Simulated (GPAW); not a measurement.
## A GW run on SrTiO3 (Tausonite) in GPAW, with inputs changed

A base run on SrTiO3 (Tausonite), then changed inputs.

Main program and level: GPAW 26.7.0; PBE and many-body steps on it, plane waves.

Most raw output is cut from this account.

## 1. Set-up

The structure is cubic, space group Pm-3m (No. 221). The conventional cell has a = 3.905 Å, b = 3.905 Å, c = 3.905 Å, α = 90.00°, β = 90.00°, γ = 90.00°. Nearest to Sr lie 12 O at 2.76 Å. Nearest to Ti lie 6 O at 1.95 Å. Nearest to O lie 2 Ti at 1.95 Å and 4 Sr at 2.76 Å. Farther neighbours and most contacts between anions are not listed.

As a file:

```
Sr Ti O
1.0
     3.90528    0.00000    0.00000
     0.00000    3.90528    0.00000
     0.00000    0.00000    3.90528
Sr Ti O
1 1 3
Direct
  0.50000 0.50000 0.50000
  0.00000 0.00000 0.00000
  0.50000 0.00000 0.00000
  0.00000 0.50000 0.00000
  0.00000 0.00000 0.50000
```

The cell and positions come from the Crystallography Open Database and are kept as given unless a step says otherwise.

## 2. Base

This step: GPAW 26.7.0; G0W0 on PBE, plane waves, PAW.

G0W0 replaces the xc potential by the self-energy, built once from these orbitals. Only a window of levels is corrected, while the sums run over the empty bands that the input names.

run.py reads:

```python
import json
import numpy as np
from gpaw.mpi import world
from gpaw.response.g0w0 import G0W0

gw = G0W0('full.gpw',
    filename='gw',
    kpts=[0, 9],
    bands=(18, 22),
    ecut=105,
    nbands=145,
    integrate_gamma='WS',
    ppa=True)
gw.calculate()
res = {mode: {k: v for k, v in r.items() if k != 'sigma_eskwn'}
       for mode, r in gw.all_results.items()}

if world.rank == 0:
    with open('result.json', 'w') as f:
        json.dump(res, f, default=lambda x: x.tolist())
```

Run with:

```
> mpirun -n 4 gpaw python run.py
```

Elapsed: 64 s, on 4 MPI ranks of Arm Neoverse V1, shared host; peak memory 1.8 GiB.

Numbers from this step:

```
G0W0 gap on the points computed              : 3.718 eV
least direct G0W0 gap on the computed points : 4.045 eV
Z at the valence top                         : 0.7631
Z at the conduction bottom                   : 0.7745
starting gap on the mesh                     : 1.901 eV
k of the valence top                         : 0.5, 0.5, 0.5
k of the conduction bottom                   : 0, 0, 0
```

The gap on the mesh goes from 1.90 eV to 3.72 eV, a correction of +1.82 eV.

## 3. Fit frequency of the plasmon pole

run.py, as its differences from that of step 2:

```diff
@@ -9,6 +9,7 @@
     bands=(18, 22),
-    ecut=105,
-    nbands=145,
+    ecut=140,
+    nbands=224,
     integrate_gamma='WS',
-    ppa=True)
+    ppa=True,
+    E0=50.0)
 gw.calculate()
```

Run with:

```
> mpirun -n 4 gpaw python run.py
```

Elapsed: 2 min, on 4 MPI ranks; peak memory 1.8 GiB.

This step gave:

```
G0W0 gap on the points computed              : 3.811 eV
least direct G0W0 gap on the computed points : 4.148 eV
Z at the valence top                         : 0.7792
Z at the conduction bottom                   : 0.7964
starting gap on the mesh                     : 1.901 eV
k of the valence top                         : 0.5, 0.5, 0.5
k of the conduction bottom                   : 0, 0, 0
```

Against G0W0 in GPAW (4×4×4 mesh, 145 bands, screening to 105 eV, Godby-Needs plasmon pole), the gap moves by +0.094 eV.

## 4. Bands and relbands together

run.py, as its differences from that of step 3:

```diff
@@ -13,3 +13,3 @@
     ppa=True,
-    E0=50.0)
+    relbands=(-1, 1))
 gw.calculate()
```

Run with:

```
> mpirun -n 4 gpaw python run.py
```

Elapsed: 13 s, on 4 MPI ranks; peak memory 0.6 GiB.

The run stopped with an error after 13 s.

The program's words: ValueError: Use bands or relbands!

The fault put into this input: bands and relbands together.

## 5. Side by side

Times are wall times on 4 MPI ranks of Arm Neoverse V1, shared host, good to a factor of about two.

| run | mesh | bands | screening cutoff (eV) | DFT gap (eV) | gap on the mesh (eV) | direct (eV) | time |
| --- | --- | --- | --- | --- | --- | --- | --- |
| base | 4×4×4 | 145 | 105 | 1.901 | 3.718 | 4.045 | 64 s |
| fit frequency of the plasmon pole | 4×4×4 | 224 | 140 | 1.901 | 3.811 | 4.148 | 2 min |

## 6. What came out

| Quantity | Value |
| --- | --- |
| base | 3.718 eV |
| fit frequency of the plasmon pole | 3.811 eV |
| known limits | not at the basis limit; no spin-orbit coupling; coarse k mesh |

In words: Fit frequency of the plasmon pole: +0.094 eV against base (keys changed: ecut_chi, nbands and E0; the shift is their joint effect). Bands and cutoff are finite, so the gap is not at the basis limit. The miss can reach some tenths of an eV and take either sign; the mesh is an error of its own. These stock PAW sets were not made for GW. In the G0W0 runs levels were corrected at 2 k points alone, so a gap called «on the mesh» is the least over those, and an edge elsewhere would be missed. The 4×4×4 mesh is coarse for this cell, which bears on the long-range parts of exchange and screening. This is the ideal cubic cell; many perovskites, halides above all, are cubic only on average, and local tilts or off-centring can widen the gap. The many-body steps are scalar-relativistic: spin-orbit coupling is not in them.

[Paths, hosts, dates, memory and timing lines, banners, echoed tables and standing remarks are left out of the program output.]

[Logs are printed without paths, hosts, clocks, repeated set-up lines and the standing remarks that a program may print on its own settings, such as how far it seeks lower states.]

[Runs of the session that timed out or met a known fault of the program may be left out.]

[Hosts, paths, dates, database ids (printed as entryN), source tags and the programs' standing remarks are cut or masked in the printed files.]
